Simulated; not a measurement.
**Charge state 0 of Tl_Al in AlN (P6_3mc)**

Wanted: the geometry of Tl_Al at charge 0 in AlN (P6_3mc), and the states that it brings. We take a cell of 72 host atoms with 1 Al taken out and 1 Tl put in.

Calculated with an electronic-structure code; plane-wave PAW DFT, r2SCAN; relaxation and single points of a defect supercell.

**1. Starting point**

The cell holds 72 atoms: 35 Al, 36 N and 1 Tl. Its edges and angles: a = 9.320 Å, b = 9.320 Å, c = 9.956 Å, α = 90.0°, β = 90.0°, γ = 120.0°. It derives from AlN (space group P6_3mc). Nearest the centre at fractional (0.444, 0.556, 0.500): Tl34 at 0.00 Å, N11 at 1.89 Å, N43 at 1.89 Å, N35 at 1.89 Å, N40 at 1.90 Å, Al9 at 3.07 Å, Al13 at 3.07 Å, Al41 at 3.07 Å.

As a file:

```xyz
72
Lattice="9.3196 0.0000 0.0000 -4.6598 8.0710 0.0000 0.0000 0.0000 9.9565" Properties=species:S:1:pos:R:3 pbc="T T T"
Al    1.5533    0.8968    2.4852
Al    0.0000    1.7936    4.9743
N     1.5533    0.8968    4.3848
N     0.0000    1.7936    1.8957
Al    1.5533    0.8968    7.4634
Al    0.0000    1.7936    9.9525
N     1.5533    0.8968    9.3631
N     0.0000    1.7936    6.8739
Al    0.0000    3.5871    2.4852
Al   -1.5533    4.4839    4.9743
N     0.0000    3.5871    4.3848
N    -1.5533    4.4839    1.8957
Al    0.0000    3.5871    7.4634
Al   -1.5533    4.4839    9.9525
N     0.0000    3.5871    9.3631
N    -1.5533    4.4839    6.8739
Al   -1.5533    6.2774    2.4852
Al   -3.1065    7.1742    4.9743
N    -1.5533    6.2774    4.3848
N    -3.1065    7.1742    1.8957
Al   -1.5533    6.2774    7.4634
Al   -3.1065    7.1742    9.9525
N    -1.5533    6.2774    9.3631
N    -3.1065    7.1742    6.8739
Al    4.6598    0.8968    2.4852
Al    3.1065    1.7936    4.9743
N     4.6598    0.8968    4.3848
N     3.1065    1.7936    1.8957
Al    4.6598    0.8968    7.4634
Al    3.1065    1.7936    9.9525
N     4.6598    0.8968    9.3631
N     3.1065    1.7936    6.8739
Al    3.1065    3.5871    2.4852
Tl    1.5533    4.4839    4.9743
N     3.1065    3.5871    4.3848
N     1.5533    4.4839    1.8957
Al    3.1065    3.5871    7.4634
Al    1.5533    4.4839    9.9525
N     3.1065    3.5871    9.3631
N     1.5533    4.4839    6.8739
Al    1.5533    6.2774    2.4852
Al    0.0000    7.1742    4.9743
N     1.5533    6.2774    4.3848
N     0.0000    7.1742    1.8957
Al    1.5533    6.2774    7.4634
Al    0.0000    7.1742    9.9525
N     1.5533    6.2774    9.3631
N     0.0000    7.1742    6.8739
Al    7.7663    0.8968    2.4852
Al    6.2130    1.7936    4.9743
N     7.7663    0.8968    4.3848
N     6.2130    1.7936    1.8957
Al    7.7663    0.8968    7.4634
Al    6.2130    1.7936    9.9525
N     7.7663    0.8968    9.3631
N     6.2130    1.7936    6.8739
Al    6.2130    3.5871    2.4852
Al    4.6598    4.4839    4.9743
N     6.2130    3.5871    4.3848
N     4.6598    4.4839    1.8957
Al    6.2130    3.5871    7.4634
Al    4.6598    4.4839    9.9525
N     6.2130    3.5871    9.3631
N     4.6598    4.4839    6.8739
Al    4.6598    6.2774    2.4852
Al    3.1065    7.1742    4.9743
N     4.6598    6.2774    4.3848
N     3.1065    7.1742    1.8957
Al    4.6598    6.2774    7.4634
Al    3.1065    7.1742    9.9525
N     4.6598    6.2774    9.3631
N     3.1065    7.1742    6.8739
```

The host's dielectric constants go in as inputs: (4.49, 4.49, 4.72) for the electrons alone, (8.15, 8.15, 9.65) with the ions, computed on the host (DFPT, PBEsol, on the r2SCAN cell), and a cell off the functional's own equilibrium shifts the ionic part.

The cell's shortest repeat is 9.3 Å.

**2. Relaxing the atoms, r2SCAN**

Random displacements of about 0.05 Å break the site symmetry at the start, so that the relaxation can reach a distorted minimum if there is one. Forces are taken at one point at (¼, ¼, ¼).

File q0.relax/input.yaml:

```yaml
crystal:
  lattice:
    - [9.31956554, 9.0e-08, 0.0]
    - [-4.65978284, 8.07098046, 0.0]
    - [0.0, 0.0, 9.95647772]
  atoms:
    - { symbol: Al, position: [0.22222222, 0.11111111, 0.24960167] }
    - { symbol: Al, position: [0.11111111, 0.22222222, 0.49960167] }
    - { symbol: "N", position: [0.22222222, 0.11111111, 0.44039833] }
    - { symbol: "N", position: [0.11111111, 0.22222222, 0.19039833] }
    - { symbol: Al, position: [0.22222222, 0.11111111, 0.74960167] }
    - { symbol: Al, position: [0.11111111, 0.22222222, 0.99960167] }
    - { symbol: "N", position: [0.22222222, 0.11111111, 0.94039833] }
    - { symbol: "N", position: [0.11111111, 0.22222222, 0.69039833] }
    - { symbol: Al, position: [0.22222222, 0.44444444, 0.24960167] }
    - { symbol: Al, position: [0.11111111, 0.55555556, 0.49960167] }
    - { symbol: "N", position: [0.22222222, 0.44444444, 0.44039833] }
    - { symbol: "N", position: [0.11111111, 0.55555556, 0.19039833] }
    - { symbol: Al, position: [0.22222222, 0.44444444, 0.74960167] }
    - { symbol: Al, position: [0.11111111, 0.55555556, 0.99960167] }
    - { symbol: "N", position: [0.22222222, 0.44444444, 0.94039833] }
    - { symbol: "N", position: [0.11111111, 0.55555556, 0.69039833] }
    - { symbol: Al, position: [0.22222222, 0.77777778, 0.24960167] }
    - { symbol: Al, position: [0.11111111, 0.88888889, 0.49960167] }
    - { symbol: "N", position: [0.22222222, 0.77777778, 0.44039833] }
    - { symbol: "N", position: [0.11111111, 0.88888889, 0.19039833] }
    - { symbol: Al, position: [0.22222222, 0.77777778, 0.74960167] }
    - { symbol: Al, position: [0.11111111, 0.88888889, 0.99960167] }
    - { symbol: "N", position: [0.22222222, 0.77777778, 0.94039833] }
    - { symbol: "N", position: [0.11111111, 0.88888889, 0.69039833] }
    - { symbol: Al, position: [0.55555556, 0.11111111, 0.24960167] }
    - { symbol: Al, position: [0.44444444, 0.22222222, 0.49960167] }
    - { symbol: "N", position: [0.55555556, 0.11111111, 0.44039833] }
    - { symbol: "N", position: [0.44444444, 0.22222222, 0.19039833] }
    - { symbol: Al, position: [0.55555556, 0.11111111, 0.74960167] }
    - { symbol: Al, position: [0.44444444, 0.22222222, 0.99960167] }
    - { symbol: "N", position: [0.55555556, 0.11111111, 0.94039833] }
    - { symbol: "N", position: [0.44444444, 0.22222222, 0.69039833] }
    - { symbol: Al, position: [0.55555556, 0.44444444, 0.24960167] }
    - { symbol: Tl, position: [0.44444444, 0.55555556, 0.49960167] }
    - { symbol: "N", position: [0.55555556, 0.44444444, 0.44039833] }
    - { symbol: "N", position: [0.44444444, 0.55555556, 0.19039833] }
    - { symbol: Al, position: [0.55555556, 0.44444444, 0.74960167] }
    - { symbol: Al, position: [0.44444444, 0.55555556, 0.99960167] }
    - { symbol: "N", position: [0.55555556, 0.44444444, 0.94039833] }
    - { symbol: "N", position: [0.44444444, 0.55555556, 0.69039833] }
    - { symbol: Al, position: [0.55555556, 0.77777778, 0.24960167] }
    - { symbol: Al, position: [0.44444444, 0.88888889, 0.49960167] }
    - { symbol: "N", position: [0.55555556, 0.77777778, 0.44039833] }
    - { symbol: "N", position: [0.44444444, 0.88888889, 0.19039833] }
    - { symbol: Al, position: [0.55555556, 0.77777778, 0.74960167] }
    - { symbol: Al, position: [0.44444444, 0.88888889, 0.99960167] }
    - { symbol: "N", position: [0.55555556, 0.77777778, 0.94039833] }
    - { symbol: "N", position: [0.44444444, 0.88888889, 0.69039833] }
    - { symbol: Al, position: [0.88888889, 0.11111111, 0.24960167] }
    - { symbol: Al, position: [0.77777778, 0.22222222, 0.49960167] }
    - { symbol: "N", position: [0.88888889, 0.11111111, 0.44039833] }
    - { symbol: "N", position: [0.77777778, 0.22222222, 0.19039833] }
    - { symbol: Al, position: [0.88888889, 0.11111111, 0.74960167] }
    - { symbol: Al, position: [0.77777778, 0.22222222, 0.99960167] }
    - { symbol: "N", position: [0.88888889, 0.11111111, 0.94039833] }
    - { symbol: "N", position: [0.77777778, 0.22222222, 0.69039833] }
    - { symbol: Al, position: [0.88888889, 0.44444444, 0.24960167] }
    - { symbol: Al, position: [0.77777778, 0.55555556, 0.49960167] }
    - { symbol: "N", position: [0.88888889, 0.44444444, 0.44039833] }
    - { symbol: "N", position: [0.77777778, 0.55555556, 0.19039833] }
    - { symbol: Al, position: [0.88888889, 0.44444444, 0.74960167] }
    - { symbol: Al, position: [0.77777778, 0.55555556, 0.99960167] }
    - { symbol: "N", position: [0.88888889, 0.44444444, 0.94039833] }
    - { symbol: "N", position: [0.77777778, 0.55555556, 0.69039833] }
    - { symbol: Al, position: [0.88888889, 0.77777778, 0.24960167] }
    - { symbol: Al, position: [0.77777778, 0.88888889, 0.49960167] }
    - { symbol: "N", position: [0.88888889, 0.77777778, 0.44039833] }
    - { symbol: "N", position: [0.77777778, 0.88888889, 0.19039833] }
    - { symbol: Al, position: [0.88888889, 0.77777778, 0.74960167] }
    - { symbol: Al, position: [0.77777778, 0.88888889, 0.99960167] }
    - { symbol: "N", position: [0.88888889, 0.77777778, 0.94039833] }
    - { symbol: "N", position: [0.77777778, 0.88888889, 0.69039833] }
  host:
    repeats: [3, 3, 2]
    atoms:
      - { symbol: Al, position: [0.66666667, 0.33333333, 0.49920333] }
      - { symbol: Al, position: [0.33333333, 0.66666667, 0.99920333] }
      - { symbol: "N", position: [0.66666667, 0.33333333, 0.88079667] }
      - { symbol: "N", position: [0.33333333, 0.66666667, 0.38079667] }
basis:
  ecutwfc: 500
  xc_grid: 2
hamiltonian:
  xc: r2scan
  pseudopotentials: { kind: paw, paw: { folder: soft_1 } }
kpoints:
  mp_grid: { grid: [1, 1, 1], shift: [0.25, 0.25, 0.25] }
scf:
  occupations: { method: fixed }
  max_iter: 60
output:
  forces: true
  charged_corrections:
    epsilon: [4.49, 4.49, 4.72]
    static_epsilon: [8.15, 8.15, 9.65]
    defect_position: [0.444444, 0.555556, 0.499602]
relax:
  f_tol: 0.02
  max_steps: 80
  random_displacement: { amplitude: 0.05, seed: 4938 }
checkpoint:
  write: "../q0.relax.run"
  compress: false
  write_wavefunctions: true
  write_every: 100000
```

The run is started by

```sh
> dft run input.yaml --threads 4 --pin off --max-ram 15073MiB --backend cpu --events-out ev --progress --plain --runs-dir out
```

Numbers of over 12 decimals in the logs are rounded to 6 here.

The log of the run:

```text
[... repeated set-up lines and file paths are left out, and long positions are rounded to six places ...]
Engine: dft, aarch64-unknown-linux-gnu
Pseudopotentials: kind: paw
Pseudopotential: Al, paw, valence charge 3, recommended cutoff 500 eV (meta_gga), soft_1/Al.paw
Pseudopotential: N, paw, valence charge 5, recommended cutoff 500 eV (meta_gga), soft_1/N.paw
Pseudopotential: Tl, paw, valence charge 13, recommended cutoff 500 eV (meta_gga), soft_1/Tl.paw
Functional definition: r2SCAN
  parameter k0 = 0.174
  parameter k1 = 0.065
  parameter a1 = 4.9479
  exchange = r2scan_x(k0 = k0, k1 = k1, a1 = a1)
  correlation = r2scan_c
Crystal: 72 atoms, lattice volume = 748.907 Å³
Basis set: ecut = 500 eV, 18913 PW (Γ), exchange–correlation on 144×144×150 points (8 copies of the dense FFT grid, shifted against one another)
Bands: 221, of which v1, the nominal top of the filled ones, is band 149 counted from 1 (148 counted from 0)
Symmetry: 1 space group operations
k-points: 1
Non-local potential: Al, projectors of the file, l = 0: 2, l = 1: 2, l = 2: 1
Non-local potential: N, projectors of the file, l = 0: 2, l = 1: 2, l = 2: 1
Non-local potential: Tl, projectors of the file, l = 0: 2, l = 1: 2, l = 2: 2, l = 3: 1
PAW form: soft (Blöchl's): semilocal exchange-correlation on the pseudo side does not see the compensation charge
PAW frozen core: Al, regenerated for the run's functional (the file was generated under x = pbe(κ = 0.804, μ = 0.219515), c = pbe(β = 0.066725))
PAW frozen core: N, regenerated for the run's functional (the file was generated under x = pbe(κ = 0.804, μ = 0.219515), c = pbe(β = 0.066725))
PAW frozen core: Tl, regenerated for the run's functional (the file was generated under x = pbe(κ = 0.804, μ = 0.219515), c = pbe(β = 0.066725))
PAW one-centre angular grid: Al, 302 points (default); XC on 160 Gauss nodes
PAW one-centre angular grid: N, 302 points (default); XC on 160 Gauss nodes
PAW one-centre angular grid: Tl, 590 points (default); XC on 160 Gauss nodes
Initial density: superposition of atomic densities (chi_scale 0.1, normalization cell, long waves kept (reshape's long-wave potential 0.32 eV rms))
Initial wavefunctions: pseudopotential atomic-orbital guess
Functional: x = r2scan, c = r2scan; τ floored in thin density (d = 2e-4 eV/Å³)
SCF iter   1: F=—  HF=-44371.932244 eV  |F-HF|=—  |Δ(HF+E_count)|=         —  Δρ=1.34e-1  dr2=1.68e2  dr2_τ=1.96e1  ethr=3.10e-3  ⟨swp⟩=4.0  Hψ=756  notcnv=0  defer=67
preconditioner: auto → Resta (q_TF=auto, 2.340 Å⁻¹)  ε∞=3.3  [insulator: Δε(μ)=6.084 eV  Ē_g=15.477 eV  n_scr=162 (ndim 8)  ℏωp=23.4 eV  f_vac=0.000  ε∞_Penn≈3.3]
SCF iter   2: F=—  HF=-44330.680525 eV  |F-HF|=—  |Δ(HF+E_count)|=    4.13e1  Δρ=4.68e-2  dr2=1.18e1  dr2_τ=3.66e0  ethr=3.10e-3  ⟨swp⟩=4.0  Hψ=488  notcnv=0  defer=64
SCF iter   3: F=—  HF=-44334.335490 eV  |F-HF|=—  |Δ(HF+E_count)|=    3.65e0  Δρ=2.38e-2  dr2=2.81e0  dr2_τ=1.53e-1  ethr=3.10e-3  ⟨swp⟩=3.0  Hψ=350  notcnv=0  defer=64
SCF iter   4: F=—  HF=-44334.631004 eV  |F-HF|=—  |Δ(HF+E_count)|=   2.96e-1  Δρ=2.67e-3  dr2=4.31e-2  dr2_τ=6.63e-3  ethr=9.43e-4  ⟨swp⟩=3.0  Hψ=310  notcnv=0  defer=67
SCF iter   5: F=—  HF=-44334.627046 eV  |F-HF|=—  |Δ(HF+E_count)|=   3.96e-3  Δρ=8.26e-4  dr2=4.36e-3  dr2_τ=7.14e-4  ethr=1.45e-5  ⟨swp⟩=3.0  Hψ=310  notcnv=0  defer=70
SCF iter   6: F=—  HF=-44334.626587 eV  |F-HF|=—  |Δ(HF+E_count)|=   4.59e-4  Δρ=2.69e-4  dr2=5.26e-4  dr2_τ=7.34e-5  ethr=1.46e-6  ⟨swp⟩=2.0  Hψ=374  notcnv=0  defer=68
SCF iter   7: F=—  HF=-44334.626594 eV  |F-HF|=—  |Δ(HF+E_count)|=   7.09e-6  Δρ=6.53e-5  dr2=3.11e-5  dr2_τ=2.44e-6  ethr=1.76e-7  ⟨swp⟩=2.0  Hψ=306  notcnv=0  defer=68
SCF iter   8: F=-44334.626596 eV  HF=-44334.626597 eV  |F-HF|=1.28e-6  |Δ(HF+E_count)|=   2.61e-6  Δρ=1.86e-5  dr2=2.38e-6  dr2_τ=3.50e-7  ethr=3.36e-9  ⟨swp⟩=4.0  Hψ=631  notcnv=0
SCF 1 converged in 8 iterations: F = -44334.626596 eV  dr2 = 2.38e-6
  greatest PAW one-centre occupation: 0.968 electrons in one spin orbital (limit 2), on the Tl atom at site 33 (counted from 0), in its partial waves of l = 2
relax step   1: F+E_penalty+E_count = -44334.62659551 eV  Δ(F+E_penalty+E_count) = +0.000e0 eV  max|allowed force component| = 8.652e0 eV/Å  Δτ_max = 0.0000 Å  (8 SCF iters, dr2 threshold 1.00e-5 eV, accepted)
[... the SCF cycles and remarks between the steps are left out from here to the last step ...]
relax step   2: F+E_penalty+E_count = -44339.36683446 eV  Δ(F+E_penalty+E_count) = -4.740e0 eV  max|allowed force component| = 2.007e0 eV/Å  Δτ_max = 0.1952 Å  (6 SCF iters, dr2 threshold 1.00e-4 eV, accepted)
relax step   3: F+E_penalty+E_count = -44340.32791198 eV  Δ(F+E_penalty+E_count) = -9.611e-1 eV  max|allowed force component| = 2.473e-1 eV/Å  Δτ_max = 0.0973 Å  (6 SCF iters, dr2 threshold 1.00e-4 eV, accepted)
relax step   4: F+E_penalty+E_count = -44340.34320835 eV  Δ(F+E_penalty+E_count) = -1.530e-2 eV  max|allowed force component| = 3.725e-2 eV/Å  Δτ_max = 0.0097 Å  (5 SCF iters, dr2 threshold 3.82e-6 eV, accepted)
SCF iter   1: F=—  HF=-44340.344205 eV  |F-HF|=—  |Δ(HF+E_count)|=         —  Δρ=1.74e-4  dr2=2.23e-4  dr2_τ=5.11e-4  ethr=9.04e-7  ⟨swp⟩=4.0  Hψ=430  notcnv=0  defer=70
SCF iter   2: F=—  HF=-44340.344273 eV  |F-HF|=—  |Δ(HF+E_count)|=   6.78e-5  Δρ=7.80e-5  dr2=4.35e-5  dr2_τ=2.77e-6  ethr=7.49e-8  ⟨swp⟩=2.0  Hψ=364  notcnv=0  defer=65
SCF iter   3: F=—  HF=-44340.343748 eV  |F-HF|=—  |Δ(HF+E_count)|=   5.25e-4  Δρ=3.13e-5  dr2=6.70e-6  dr2_τ=8.90e-7  ethr=1.46e-8  ⟨swp⟩=2.0  Hψ=269  notcnv=0  defer=65
SCF iter   4: F=—  HF=-44340.343748 eV  |F-HF|=—  |Δ(HF+E_count)|=   2.78e-7  Δρ=1.00e-5  dr2=6.68e-7  dr2_τ=1.11e-7  ethr=2.25e-9  ⟨swp⟩=2.0  Hψ=300  notcnv=0  defer=65
SCF iter   5: F=-44340.343748 eV  HF=-44340.343748 eV  |F-HF|=3.45e-9  |Δ(HF+E_count)|=   4.94e-8  Δρ=3.11e-6  dr2=5.96e-8  dr2_τ=6.85e-9  ethr=3.36e-11  ⟨swp⟩=4.0  Hψ=634  notcnv=0
SCF 5 converged in 5 iterations: F = -44340.343748 eV  dr2 = 5.96e-8
relax step   5: F+E_penalty+E_count = -44340.34374790 eV  Δ(F+E_penalty+E_count) = -5.396e-4 eV  max|allowed force component| = 9.048e-3 eV/Å  Δτ_max = 0.0023 Å  (5 SCF iters, accepted)
NSCF: frozen V_eff on 1 k-points
the band table was solved once a step of the walk had ended and its energy, with any forces and stress, was formed, with the checks that follow a solve (1203 applications of the Hamiltonian). They found nothing against the state; [...]
iter 1 solved again at ethr=2.00e-11 eV; its pass at ethr=3.10e-3 eV (dr2=5.97e-8 eV) is discarded
SCF iter   1: F=—  HF=-44340.343748 eV  |F-HF|=—  |Δ(HF+E_count)|=         —  Δρ=3.11e-6  dr2=5.96e-8  dr2_τ=6.85e-9  ethr=2.00e-11  ⟨swp⟩=1.0  Hψ=617  notcnv=0
SCF iter   2: F=-44340.343748 eV  HF=-44340.343748 eV  |F-HF|=7.55e-9  |Δ(HF+E_count)|=   1.06e-8  Δρ=1.77e-6  dr2=1.85e-8  dr2_τ=1.05e-9  ethr=2.00e-11  ⟨swp⟩=3.0  Hψ=517  notcnv=0
SCF 6 converged in 2 iterations: F = -44340.343748 eV  dr2 = 1.85e-8
NSCF: frozen V_eff on 1 k-points
the band table was solved once a step of the walk had ended and its energy, with any forces and stress, was formed, with the checks that follow a solve (793 applications of the Hamiltonian). They found nothing against the state; [...]
SCF converged after 2 iterations
Free energy (F): -44340.343748 eV
Harris-Foulkes:  -44340.343748 eV  (|F-HF|=7.55e-9)
Internal energy: -44340.343748 eV  (E = F + TS)
E sigma→0 (E₀):  -44340.343748 eV
Fermi energy:    7.162131 eV
--- Per-component energies (eV) ---
  E_band       = 459.518676
  E_kinetic    = 5938.182529
  E_local      = -8635.342956  (includes V_loc(G=0)·N_el)
  E_nonlocal   = 1883.072739
  E_hartree    = 3264.394302
  E_xc         = -3605.578237
  E_vxc        = -4347.235957  (∫ρ·V_xc dr)
  E_paw        = -31526.475822  (= ΣΔE_a)
  E_vpaw       = -1142.144374  (= ΣTr[D̂ρ^β])
  E_aug_tail   = 0.000334  (compensation charges beyond the density's cutoff)
  E_vtau       = 234.197575  (kinetic-family band-sum trace: ∫τ·v_τ [+ j·A + Jᵃ·Aᵃ] dr)
  E_ewald      = -11656.468074
  E_core_change = -2.128563  (= ΣΔE_core)
  E_smearing   = -0.000000  (= −TS)
  E_closure    = -0.000000  (closes the sum)
  Σ components = -44340.343748   (vs F -44340.343748, Δ=0.00e0)
--- Forces (eV/Å), atoms counted from 1 ---
  atom   1  Al    -0.00070154     0.00077049    -0.00232238
  atom   2  Al     0.00321536     0.00292538    -0.00335499
  [... 6 atoms left out ...]
  atom   9  Al     0.00021602     0.00200832    -0.00056946
  [... 1 atom left out ...]
  atom  11  N      0.00533078    -0.00031959     0.00111486
  [... 1 atom left out ...]
  atom  13  Al    -0.00266655    -0.00203493     0.00001782
  [... 20 atoms left out ...]
  atom  34  Tl    -0.00691758     0.00049449    -0.00281261
  atom  35  N     -0.00308279    -0.00010664     0.00100237
  [... 1 atom left out ...]
  atom  37  Al     0.00110419    -0.00080158     0.00090616
  [... 2 atoms left out ...]
  atom  40  N      0.00103432    -0.00033171    -0.00492417
  atom  41  Al     0.00096905    -0.00458859     0.00176860
  [... 1 atom left out ...]
  atom  43  N     -0.00008695    -0.00166293     0.00091203
  [... 1 atom left out ...]
  atom  45  Al     0.00157276     0.00234027     0.00089578
  [... 27 atoms left out ...]
  max |Σ_I F_I| component: 7.97e-3 eV/Å
--- Band table (eV) ---
  k-point 0: bands = ["-8.5247", "-8.2156", "-8.1900", "-8.0818", [... 213 left out ...] "18.0820", "18.2378", "18.3032", "18.3340"]
--- Relaxed structure (5 steps of the walk, 5 accepted, 0 SCFs on fresh bases) ---
  F+E_penalty+E_count = -44340.34374790 eV   max|allowed force component| = 9.048e-3 eV/Å
  atoms:
    - { symbol: Al, position: [0.222059, 0.110788, 0.249344] }
    - { symbol: Al, position: [0.106786, 0.218210, 0.499654] }
    [... 6 atoms left out ...]
    - { symbol: Al, position: [0.217935, 0.442126, 0.243683] }
    [... 1 atom left out ...]
    - { symbol: N, position: [0.192666, 0.429204, 0.430630] }
    [... 1 atom left out ...]
    - { symbol: Al, position: [0.218021, 0.442261, 0.756777] }
    [... 20 atoms left out ...]
    - { symbol: Tl, position: [0.443617, 0.556466, 0.501784] }
    - { symbol: N, position: [0.569012, 0.430985, 0.430752] }
    [... 1 atom left out ...]
    - { symbol: Al, position: [0.557559, 0.442387, 0.756658] }
    [... 2 atoms left out ...]
    - { symbol: N, position: [0.444522, 0.555386, 0.720080] }
    - { symbol: Al, position: [0.557851, 0.782054, 0.243633] }
    [... 1 atom left out ...]
    - { symbol: N, position: [0.570763, 0.807329, 0.430571] }
    [... 1 atom left out ...]
    - { symbol: Al, position: [0.557663, 0.781912, 0.756796] }
    [... 27 atoms left out ...]
```

It took 74 s on 4 threads of Arm Neoverse V2, shared host; peak memory 1.7 GiB; 4.7 min of CPU time.

Step by step:

```
step  energy less that of the first step (eV)  largest force component (eV/Å)
   1                                   0.0000                          8.6521
   2                                  -4.7402                          2.0072
   3                                  -5.7013                          0.2473
   4                                  -5.7166                          0.0373
   5                                  -5.7172                          0.0090
```

The atoms that moved most (Å, from the sites as typed, ahead of the random displacement):

```
atom      dx      dy      dz  length
 N40   0.002  -0.001   0.296   0.296
 N43   0.005   0.238  -0.097   0.257
 N11  -0.204  -0.123  -0.097   0.257
 N35   0.189  -0.109  -0.095   0.238
Al45   0.001   0.033   0.072   0.080
Al13  -0.028  -0.018   0.072   0.080
Al37   0.029  -0.017   0.071   0.078
Al41   0.002   0.034  -0.059   0.068
```

The largest force component ends at 0.0090 eV/Å, within the tolerance of 0.02 eV/Å. The energy fell by 5.72 eV, counted from the randomly displaced start.

Neighbours of Tl34 at the end:

```
atom  distance (Å)
 N35         2.145
 N43         2.145
 N11         2.146
 N40         2.174
 N36         3.093
Al45         3.124
Al13         3.124
Al42         3.131
Al10         3.132
Al37         3.135
Al66         3.145
 Al2         3.146
Al41         3.150
 Al9         3.150
Al58         3.150
Al26         3.151
```

[end of part 1 of 2]

[Logs are printed without paths, hosts, clocks, repeated set-up lines and the standing remarks that a program may print on its own settings, such as how far it seeks lower states.]

[Hosts, paths, dates, database ids (printed as entryN), source tags and the programs' standing remarks are cut or masked in the printed files.]

[A defect's name tells the site on which it was built; relaxed atoms can leave that site.]

[For some hosts the program warned that the k-mesh of the response run may be too coarse for force constants and the static dielectric constant; such warnings are not shown here.]
